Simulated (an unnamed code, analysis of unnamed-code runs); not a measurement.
# Calculated records

Does the charge change how O moves in TaAlO4 (C2/m)?. The cell holds 47 atoms: 8 Ta, 8 Al and 31 O. Its edges and angles: a = 7.420 Å, b = 11.800 Å, c = 12.622 Å, α = 35.2°, β = 95.8°, γ = 78.5°. It derives from TaAlO4 (space group C2/m). Nearest the centre at fractional (0.422, 0.582, 0.578): O26 at 1.26 Å, Al10 at 1.40 Å, Ta3 at 1.77 Å, O20 at 2.32 Å, O17 at 2.32 Å, O44 at 2.38 Å, O41 at 2.38 Å, Al16 at 2.56 Å. The calculation used plane-wave PAW DFT, LDA; nudged elastic band between two relaxed defect structures (and 2 further levels or steps) in the unnamed code and analysis of the unnamed code runs 0.2.0, with cutoff 420 eV, 1×1×1 k-mesh, hop length ideal 2.56006 Å, images 7, climbing True, optimiser quadratic models, initial path linear, NEB f tol 0.03 eV/Å in one of its runs. The barrier at charge plus 2 is 2.05 eV. The barrier at charge 0 is 3.62 eV. It took 2 runs, 2.7 min in all on 4 threads of AMD EPYC 9R45, shared host (the runs of this entry). The barrier is lowest at charge +2 (2.05 eV) and highest at 0 (3.62 eV). No image-charge correction is applied. One k-point samples the zone, so gaps and level spacings can miss the band edges. The program's warnings: symmetry auto disabled. Keep in mind: sampling at the zone centre alone can move energies of charged and open-shell states by tenths of an eV or more in cells of this size; periodic copies of the defect are only 7.4 Å apart; spin–orbit coupling, which can matter with heavy atoms, is left out.

[Hosts, paths, dates, database ids (printed as entryN), source tags and the programs' standing remarks are cut or masked in the printed files.]
